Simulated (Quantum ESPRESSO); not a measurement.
## Ti K ELNES/XANES of TiCl3 (P-31m) from DFT

What does one-electron theory with a core hole give for the Ti K edge of TiCl3 (P-31m)?

Calculated with Quantum ESPRESSO 7.5; X-ray absorption near-edge structure, plane-wave PAW PBEsol, one-electron final states by a Lanczos continued fraction.

## 1. The structure

The structure is trigonal, space group P-31m (No. 162). The conventional cell has a = 6.138 Å, b = 6.138 Å, c = 6.350 Å, α = 90.00°, β = 90.00°, γ = 120.00°. Nearest to Ti lie 6 Cl at 2.43 Å. Nearest to Cl lie 2 Ti at 2.43 Å. Farther neighbours and most contacts between anions are not listed.

Structure file:

```cif
data_structure
_symmetry_space_group_name_H-M 'P 1'
_symmetry_Int_Tables_number 1
_cell_length_a 6.1385
_cell_length_b 6.1385
_cell_length_c 6.3500
_cell_angle_alpha 90.000
_cell_angle_beta 90.000
_cell_angle_gamma 120.000
_cell_volume 207.22
loop_
_atom_site_label
_atom_site_type_symbol
_atom_site_fract_x
_atom_site_fract_y
_atom_site_fract_z
_atom_site_occupancy
Ti1 Ti 0.33333 0.66667 0.00000 1
Ti2 Ti 0.66667 0.33333 0.00000 1
Cl3 Cl 0.00000 0.64304 0.22193 1
Cl4 Cl 0.64304 0.00000 0.22193 1
Cl5 Cl 0.35696 0.00000 0.77807 1
Cl6 Cl 0.00000 0.35696 0.77807 1
Cl7 Cl 0.35696 0.35696 0.22193 1
Cl8 Cl 0.64304 0.64304 0.77807 1
```

## 2. Ground state of the crystal

A plain self-consistent run shows whether there is a gap, which decides the set-up of the core-hole run.

The PAW data sets are made with ld1.x, with reconstruction data.

File scf.in:

```
&control
   calculation='scf', prefix='x', pseudo_dir='../pp', outdir='tmp', tprnfor=.true.
/
&system
   ibrav=0, nat=8, ntyp=3, nbnd=31
   ecutwfc=45, ecutrho=310
   occupations='smearing', smearing='mv', degauss=0.015
/
&electrons
   conv_thr=8.0e-08, electron_maxstep=120
   mixing_beta=0.5
/
ATOMIC_SPECIES
Ti3 1.0 Ti.pbesol-nx-kjpaw.UPF
Ti 1.0 Ti.pbesol-nx-kjpaw.UPF
Cl 1.0 Cl.pbesol-nl-kjpaw.UPF
CELL_PARAMETERS angstrom
  6.13847673 0.00000000 0.00000000
  -3.06923837 5.31607679 0.00000000
  0.00000000 0.00000000 6.35003800
ATOMIC_POSITIONS crystal
Ti3  0.33333333 0.66666667 0.00000000
Ti   0.66666667 0.33333333 0.00000000
Cl   0.00000000 0.64304001 0.22192900
Cl   0.64304001 0.00000000 0.22192900
Cl   0.35695999 0.00000000 0.77807100
Cl   0.00000000 0.35695999 0.77807100
Cl   0.35695999 0.35695999 0.22192900
Cl   0.64304001 0.64304001 0.77807100
K_POINTS automatic
5 5 4 0 0 0
```

The run is started by

```bash
OMP_NUM_THREADS=1 mpirun --oversubscribe --bind-to none -np 4 pw.x -nk 4 -in scf.in > scf.out
```

What it wrote:

```text
     [... banner and references ...]
using ibrav=0 with symmetry is DISCOURAGED, use correct ibrav instead

     G-vector sticks info
     --------------------

     Using Slab Decomposition

     bravais-lattice index     =            0
     lattice parameter (alat)  =      11.6000  a.u.
     unit-cell volume          =    1398.3787 (a.u.)^3
     number of atoms/cell      =            8
     number of atomic types    =            3
     number of electrons       =        50.00
     number of Kohn-Sham states=           31
     kinetic-energy cutoff     =      45.0000  Ry
     charge density cutoff     =     310.0000  Ry
     scf convergence threshold =      8.0E-08
     mixing beta               =       0.5000
     number of iterations used =            8  plain     mixing
     Exchange-correlation= SLA  PW   PSX  PSC
                           (   1   4  10   8   0   0   0)

     celldm(1)=  11.600040  celldm(2)=   0.000000  celldm(3)=   0.000000
     celldm(4)=   0.000000  celldm(5)=   0.000000  celldm(6)=   0.000000

     crystal axes: (cart. coord. in units of alat)
               a(1) = (   1.000000   0.000000   0.000000 )
               a(2) = (  -0.500000   0.866025   0.000000 )
               a(3) = (   0.000000   0.000000   1.034465 )

     reciprocal axes: (cart. coord. in units 2 pi/alat)
               b(1) = (  1.000000  0.577350 -0.000000 )
               b(2) = (  0.000000  1.154701  0.000000 )
               b(3) = (  0.000000 -0.000000  0.966683 )

     PseudoPot. #1 for Ti:     Pseudo is Projector augmented-wave + core cor, Zval =  4.0

     PseudoPot. #2 for Ti:     Pseudo is Projector augmented-wave + core cor, Zval =  4.0

     PseudoPot. #3 for Cl:     Pseudo is Projector augmented-wave + core cor, Zval =  7.0

     atomic species   valence    mass     pseudopotential
     Ti3               4.00     1.00000     Ti( 1.00)
     Ti                4.00     1.00000     Ti( 1.00)
     Cl                7.00     1.00000     Cl( 1.00)

      6 Sym. Ops. (no inversion) found

   Cartesian axes

     site n.     atom                  positions (alat units)
         1        Ti3    tau(   1) = (  -0.0000000   0.5773503   0.0000000  )
         2        Ti     tau(   2) = (   0.5000000   0.2886751   0.0000000  )
         3        Cl     tau(   3) = (  -0.3215200   0.5568890   0.2295777  )
         4        Cl     tau(   4) = (   0.6430400   0.0000000   0.2295777  )
         5        Cl     tau(   5) = (   0.3569600   0.0000000   0.8048870  )
         6        Cl     tau(   6) = (  -0.1784800   0.3091364   0.8048870  )
         7        Cl     tau(   7) = (   0.1784800   0.3091364   0.2295777  )
         8        Cl     tau(   8) = (   0.3215200   0.5568890   0.8048870  )

     number of k points=    17  Marzari-Vanderbilt smearing, width (Ry)=  0.0150
                       cart. coord. in units 2pi/alat
        k(    1) = (   0.0000000   0.0000000   0.0000000), wk =   0.0200000
        k(    2) = (   0.0000000   0.0000000   0.2416709), wk =   0.0400000
        k(    3) = (   0.0000000   0.0000000  -0.4833417), wk =   0.0200000
        k(    4) = (   0.0000000   0.2309401   0.0000000), wk =   0.1200000
        k(    5) = (   0.0000000   0.2309401   0.2416709), wk =   0.2400000
[...]
k(   15) = (   0.2000000   0.5773503  -0.4833417), wk =   0.1200000
        k(   16) = (  -0.2000000  -0.3464102   0.2416709), wk =   0.1200000
        k(   17) = (  -0.2000000  -0.5773503   0.2416709), wk =   0.1200000

     Dense  grid:   128959 G-vectors     FFT dimensions: (  72,  72,  72)

     Smooth grid:    57021 G-vectors     FFT dimensions: (  50,  50,  54)

     Initial potential from superposition of free atoms

     starting charge      49.9972, renormalised to      50.0000
     Starting wfcs are   42 randomized atomic wfcs
     Checking if some PAW data can be deallocated...

     per-process dynamical memory:   111.3 Mb

     Self-consistent Calculation

     iteration #  1     ecut=    45.00 Ry     beta= 0.50
     Davidson diagonalization with overlap
     ethr =  1.00E-02,  avg # of iterations =  2.0

     Threshold (ethr) on eigenvalues was too large:
     Diagonalizing with lowered threshold

     Davidson diagonalization with overlap
     ethr =  3.65E-04,  avg # of iterations =  3.9

     total energy              =    -639.68034122 Ry
     estimated scf accuracy    <       0.21433917 Ry

     iteration #  2     ecut=    45.00 Ry     beta= 0.50
     Davidson diagonalization with overlap
     ethr =  4.29E-04,  avg # of iterations =  3.1

     total energy              =    -639.69315869 Ry
     estimated scf accuracy    <       0.22886153 Ry

     iteration #  3     ecut=    45.00 Ry     beta= 0.50
     Davidson diagonalization with overlap
     ethr =  4.29E-04,  avg # of iterations =  2.0

     total energy              =    -639.71941031 Ry
     estimated scf accuracy    <       0.12383854 Ry

     iteration #  4     ecut=    45.00 Ry     beta= 0.50
     Davidson diagonalization with overlap
     ethr =  2.48E-04,  avg # of iterations =  6.0

     total energy              =    -639.72637890 Ry
     estimated scf accuracy    <       0.64858704 Ry

     iteration #  5     ecut=    45.00 Ry     beta= 0.50
[...]
total energy              =    -639.74212754 Ry
     estimated scf accuracy    <       0.01469837 Ry

[...]
total energy              =    -639.74524592 Ry
[...]
iteration # 11     ecut=    45.00 Ry     beta= 0.50
     Davidson diagonalization with overlap
     ethr =  1.37E-08,  avg # of iterations =  5.4

     total energy              =    -639.74524676 Ry
     estimated scf accuracy    <       0.00000289 Ry

     iteration # 12     ecut=    45.00 Ry     beta= 0.50
     Davidson diagonalization with overlap
     ethr =  5.77E-09,  avg # of iterations =  2.3

     total energy              =    -639.74524723 Ry
     estimated scf accuracy    <       0.00000008 Ry

     iteration # 13     ecut=    45.00 Ry     beta= 0.50
     Davidson diagonalization with overlap
     ethr =  1.67E-10,  avg # of iterations =  3.9

     End of self-consistent calculation

          k = 0.0000 0.0000 0.0000 (  7153 PWs)   bands (ev):

   -13.0493 -12.3459 -12.2006 -12.2006 -12.1542 -12.1542  -2.4922  -2.4201
    -1.7069  -1.7069  -1.6497  -1.6497  -1.3176  -1.2087  -1.2087  -0.8026
    -0.5974  -0.5974  -0.0400   0.2934   0.2934   0.4867   0.7143   0.7143
     3.8839   3.8839   3.9079   3.9940   4.1686   4.1686   5.5640

     [... bands of 16 further k-points ...]

     the Fermi energy is     3.7199 ev

!    total energy              =    -639.74524724 Ry
     total all-electron energy =     -8942.132925 Ry
     estimated scf accuracy    <       0.00000003 Ry
     smearing contrib. (-TS)   =      -0.00878673 Ry
     internal energy E=F+TS    =    -639.73646052 Ry

     The total energy is F=E-TS. E is the sum of the following terms:
     one-electron contribution =     -40.71410955 Ry
     hartree contribution      =      44.61131999 Ry
     xc contribution           =     -81.03563968 Ry
     ewald contribution        =    -149.81283053 Ry
     one-center paw contrib.   =    -412.78520075 Ry

     convergence has been achieved in  13 iterations

     Forces acting on atoms (cartesian axes, Ry/au):

     atom    1 type  1   force =    -0.00000000   -0.00000000    0.00000000
     atom    2 type  2   force =    -0.00000000   -0.00000000    0.00000000
     atom    3 type  3   force =     0.00120257   -0.00209324   -0.00833317
     atom    4 type  3   force =    -0.00241408    0.00000516   -0.00833317
     atom    5 type  3   force =     0.00241408    0.00000516    0.00833317
     atom    6 type  3   force =    -0.00121151    0.00208807    0.00833317
     atom    7 type  3   force =     0.00121151    0.00208807   -0.00833317
     atom    8 type  3   force =    -0.00120257   -0.00209324    0.00833317

     Total force =     0.021251     Total SCF correction =     0.000244

     XML data file, charge density, pseudopotentials, collected wavefunctions

=------------------------------------------------------------------------------=
   JOB DONE.
=------------------------------------------------------------------------------=
```

Wall time 36 s (4 MPI ranks of Intel Xeon at 2.60GHz (Ice Lake), shared host); peak memory 0.25 GiB; 2.4 min of CPU time.

Absorbing atoms carry a label of their own (element plus a letter or digit), as the spectrum program needs them as separate species.

The mesh shows no gap, so the system is treated as a metal and the core electron is put at the Fermi level (neutral cell).

## 3. Spectrum without a core hole, Ti atom 1

This cheap baseline ignores the attraction of the hole: it shows the absorber's empty states as they are in the ground state.

The absorber has 6 Cl at 2.43 Å (octahedral, site symmetry 32).

File xspectra.in:

```
&input_xspectra
   calculation='xanes_dipole', edge='K'
   prefix='x', outdir='tmp', xiabs=1, xe0=3.7199
   xonly_plot=.false., x_save_file='xanes.sav'
   xniter=3000, xcheck_conv=20, xerror=0.005
   xcoordcrys=.false., xepsilon(1)=1, xepsilon(2)=0, xepsilon(3)=0
/
&plot
   xnepoint=413, xemin=-10, xemax=45, terminator=.true., cut_occ_states=.true.
   xgamma=0.4
/
&pseudos
   filecore='../Ti.wfc'
/
&cut_occ
   cut_desmooth=0.1, cut_stepl=0.05, cut_stepu=0.05, cut_ierror=1e-5
/
5 5 4 0 0 0
```

The run is started by

```bash
OMP_NUM_THREADS=1 mpirun --oversubscribe --bind-to none -np 4 xspectra.x -nk 4 -in xspectra.in > xspectra.out
```

What it wrote:

```text
     [... banner and references ...]
Reading input_file

     calculation: xanes_dipole

     xepsilon  [cartesian coordinates]:   1.000000   0.000000   0.000000

     xonly_plot: FALSE
        => complete calculation: Lanczos + spectrum plot

     filecore (core-wavefunction file): ../Ti.wfc

     main plot parameters:
        cut_occ_states: TRUE
        gamma_mode:  constant
        -> using xgamma [eV]:  0.40
        xemin [eV]: -10.00
        xemax [eV]:  45.00
        xnepoint:  413
        xe0 [eV]:   3.719900 (energy zero read in input file)

[...]
Results of STEP 1 successfully written in x_save_file
     x_save_file name:
     ->  xanes.sav
     x_save_file version:  2

     ... End STEP 1 ...

     ... Begin STEP 2 ...

     The spectrum is calculated using the following parameters:
        xe0 [eV]:    3.7199
        the occupied states are elimintate from the spectrum
        xemin [eV]: -10.00
        xemax [eV]:  45.00
        xnepoint:  413
        constant broadening parameter [eV]:    0.400
        Core level energy [eV]:  -4966.
         (from electron binding energy of neutral atoms in X-ray data booklet)

     Cross-section successfully written in xanes.dat

     ... End STEP 2 ...

                                END JOB XSpectra
```

Run time: 2.2 min. Hardware: 4 MPI ranks; peak memory 0.2 GiB; 8.9 min of CPU time.

The Ti K spectrum, Ti atom 1, no core hole (energy from the energy zero of the input (xe0, at the border of filled and empty states); intensity scaled to a mean of 1 over the first 20 eV; the points at xe0, where the cut of filled states can leave a spike, are interpolated; polarised curves are means over the symmetry-equivalent atoms):

| E (eV) | isotropic | ε ⊥ c | ε ∥ c |
| --- | --- | --- | --- |
| -2.0 | 0.02 | 0.02 | 0.02 |
| -1.0 | 0.03 | 0.03 | 0.03 |
| 0.0 | 0.05 | 0.06 | 0.03 |
| 1.0 | 0.05 | 0.05 | 0.04 |
| 2.0 | 0.07 | 0.07 | 0.06 |
| 3.0 | 0.07 | 0.07 | 0.07 |
| 4.0 | 0.12 | 0.12 | 0.11 |
| 5.0 | 0.30 | 0.32 | 0.27 |
| 6.0 | 0.99 | 1.02 | 0.93 |
| 7.0 | 1.22 | 1.15 | 1.36 |
| 8.0 | 1.62 | 1.64 | 1.58 |
| 9.0 | 2.21 | 2.23 | 2.16 |
| 10.0 | 2.07 | 2.35 | 1.51 |
| 11.0 | 1.17 | 1.21 | 1.11 |
| 12.0 | 1.19 | 0.99 | 1.60 |
| 13.0 | 1.24 | 1.08 | 1.57 |
| 14.0 | 1.15 | 1.10 | 1.26 |
| 15.0 | 0.94 | 0.95 | 0.94 |
| 16.0 | 0.94 | 0.98 | 0.85 |
| 17.0 | 1.04 | 1.08 | 0.98 |
| 18.0 | 1.27 | 1.30 | 1.21 |
| 19.0 | 1.50 | 1.53 | 1.44 |
| 20.0 | 1.57 | 1.62 | 1.47 |
| 21.0 | 1.54 | 1.50 | 1.62 |
| 22.0 | 1.34 | 1.38 | 1.27 |
| 23.0 | 1.17 | 1.28 | 0.96 |
| 24.0 | 1.06 | 1.14 | 0.92 |
| 25.0 | 1.31 | 1.33 | 1.26 |
| 26.0 | 1.25 | 1.20 | 1.35 |
| 27.0 | 1.40 | 1.21 | 1.79 |
| 28.0 | 1.60 | 1.45 | 1.90 |
| 29.0 | 1.55 | 1.61 | 1.42 |
| 30.0 | 1.47 | 1.70 | 1.00 |
| 31.0 | 1.31 | 1.43 | 1.06 |
| 32.0 | 1.32 | 1.25 | 1.44 |

Main maxima below 30 eV (height): 9.5 eV (2.39), 19.5 eV (1.63), 21.2 eV (1.56), 25.5 eV (1.35), 27.9 eV (1.60) and 29.2 eV (1.56). A K edge sees empty p states. The first eV above the zero hold little dipole weight, as the lowest empty bands are of d character; the main edge, of 4p character, rises through 0.6 near 5 eV above the zero.

## 4. Another broadening

The final state's lifetime shortens with energy, so measured features broaden above the edge; the saved Lanczos coefficients are redrawn with a width that grows.

File xspectra_plot.in:

```
&input_xspectra
   calculation='xanes_dipole', edge='K'
   prefix='x', outdir='tmp', xiabs=1, xe0=3.7199
   xonly_plot=.true., x_save_file='xanes.sav'
   xniter=3000, xcheck_conv=20, xerror=0.005
   xcoordcrys=.false., xepsilon(1)=1, xepsilon(2)=0, xepsilon(3)=0
/
&plot
   xnepoint=413, xemin=-10, xemax=45, terminator=.true., cut_occ_states=.true.
   gamma_mode='variable', gamma_energy(1)=4, gamma_energy(2)=25, gamma_value(1)=0.47, gamma_value(2)=4
/
&pseudos
   filecore='../Ti.wfc'
/
&cut_occ
   cut_desmooth=0.1, cut_stepl=0.05, cut_stepu=0.05, cut_ierror=1e-5
/
5 5 4 0 0 0
```

The run is started by

```bash
OMP_NUM_THREADS=1 xspectra.x -in xspectra_plot.in > xspectra_plot.out
```

What it wrote:

```text
     [... banner and references ...]
Reading input_file
     -------------------------------------------------------------------------

     calculation: xanes_dipole

     xonly_plot: TRUE
        => only the spectrum plot

     main plot parameters:
        cut_occ_states: TRUE
        gamma_mode:  variable
        -> first, constant up to point ( 4.00, 0.47) [eV]
        -> then, linear up to point (25.00, 4.00) [eV]
        -> finally, constant up to xemax
        xemin [eV]: -10.00
        xemax [eV]:  45.00
        xnepoint:  413
[...]
xemin [eV]: -10.00
        xemax [eV]:  45.00
        xnepoint:  413
        energy-dependent broadening parameter:
         -> first, constant up to point ( 4.00, 0.47) [eV]
         -> then, linear up to point (25.00, 4.00) [eV]
         -> finally, constant up to xemax
        Core level energy [eV]:  -4966.
         (from electron binding energy of neutral atoms in X-ray data booklet)

     Cross-section successfully written in xanes.dat

     -------------------------------------------------------------------------
                                END JOB XSpectra
     -------------------------------------------------------------------------
[key lines of the parts left out:]
Fermi level [eV]:   4.0761
```

Elapsed: 3.8 s, on 1 MPI rank; peak memory 0.05 GiB.

With a Lorentzian half width 0.47 eV up to 4 eV, rising linearly to 4 eV at 25 eV, the maxima are 9.2 eV (1.78), 20.2 eV (1.32) and 28.4 eV (1.32).

## 5. Reference energy of the cell

The photon energy needs a difference of total energies, so the cell and mesh of the coming hole run are first run without a hole.

File scf.in:

```
&control
   calculation='scf', prefix='x', pseudo_dir='../pp', outdir='tmp', tprnfor=.true.
/
&system
   ibrav=0, nat=8, ntyp=2, nbnd=31
   ecutwfc=45, ecutrho=310
   occupations='smearing', smearing='mv', degauss=0.015
/
&electrons
   conv_thr=8.0e-08, electron_maxstep=120
   mixing_beta=0.5
/
ATOMIC_SPECIES
Ti 1.0 Ti.pbesol-nx-kjpaw.UPF
Cl 1.0 Cl.pbesol-nl-kjpaw.UPF
CELL_PARAMETERS angstrom
  3.06923837 -5.31607679 0.00000000
  -3.06923837 -5.31607679 0.00000000
  0.00000000 0.00000000 -6.35003800
ATOMIC_POSITIONS crystal
Ti   0.66666667 0.66666667 0.00000000
Ti   0.33333333 0.33333333 0.00000000
Cl   0.35695999 0.00000000 0.77807100
Cl   0.64304001 0.35695999 0.77807100
Cl   0.35695999 0.64304001 0.22192900
Cl   0.64304001 0.00000000 0.22192900
Cl   0.00000000 0.64304001 0.77807100
Cl   0.00000000 0.35695999 0.22192900
K_POINTS automatic
5 5 4 0 0 0
```

The run is started by

```bash
OMP_NUM_THREADS=1 mpirun --oversubscribe --bind-to none -np 4 pw.x -nk 4 -in scf.in > scf.out
```

What it wrote:

```text
     [... banner and references ...]
[banner, memory and clock lines left out]
using ibrav=0 with symmetry is DISCOURAGED, use correct ibrav instead

     G-vector sticks info

     bravais-lattice index     =            0
     lattice parameter (alat)  =      11.6000  a.u.
     unit-cell volume          =    1398.3787 (a.u.)^3
     number of atoms/cell      =            8
     number of atomic types    =            2
[...]
atom    1 type  1   force =     0.00000000    0.00000000    0.00000000
     atom    2 type  1   force =    -0.00000000   -0.00000000    0.00000000
     atom    3 type  2   force =     0.00121348   -0.00210180   -0.00837295
[...]
atom    7 type  2   force =     0.00121348    0.00210180   -0.00837295
     atom    8 type  2   force =    -0.00121348   -0.00210180    0.00837295

     Total force =     0.021354     Total SCF correction =     0.000175

     XML data file, charge density, pseudopotentials, collected wavefunctions
[key lines of the parts left out:]
!    total energy              =    -639.74524721 Ry
the Fermi energy is     3.7197 ev
convergence has been achieved in  10 iterations
```

The job ended after 26 s (4 MPI ranks; peak memory 0.25 GiB).

Reference energy: -121663.916 eV with the cores included.

(Continued in part 2 of 4.)

[Banner, clock and machine lines of the logs are left out without a mark of their own.]

[Logs are printed without paths, hosts, clocks, repeated set-up lines and the standing remarks that a program may print on its own settings, such as how far it seeks lower states.]

[Hosts, paths, dates, database ids (printed as entryN), source tags and the programs' standing remarks are cut or masked in the printed files.]

[Lists of maxima count a maximum above −3 eV only where it reaches 4 % of the highest in the window and stands out from its surroundings by 2 % of it (1.5 % where it reaches 55 %); shoulders and weaker maxima are passed over, and of the rest the first, up to two pre-edge ones and the few strongest are named.]
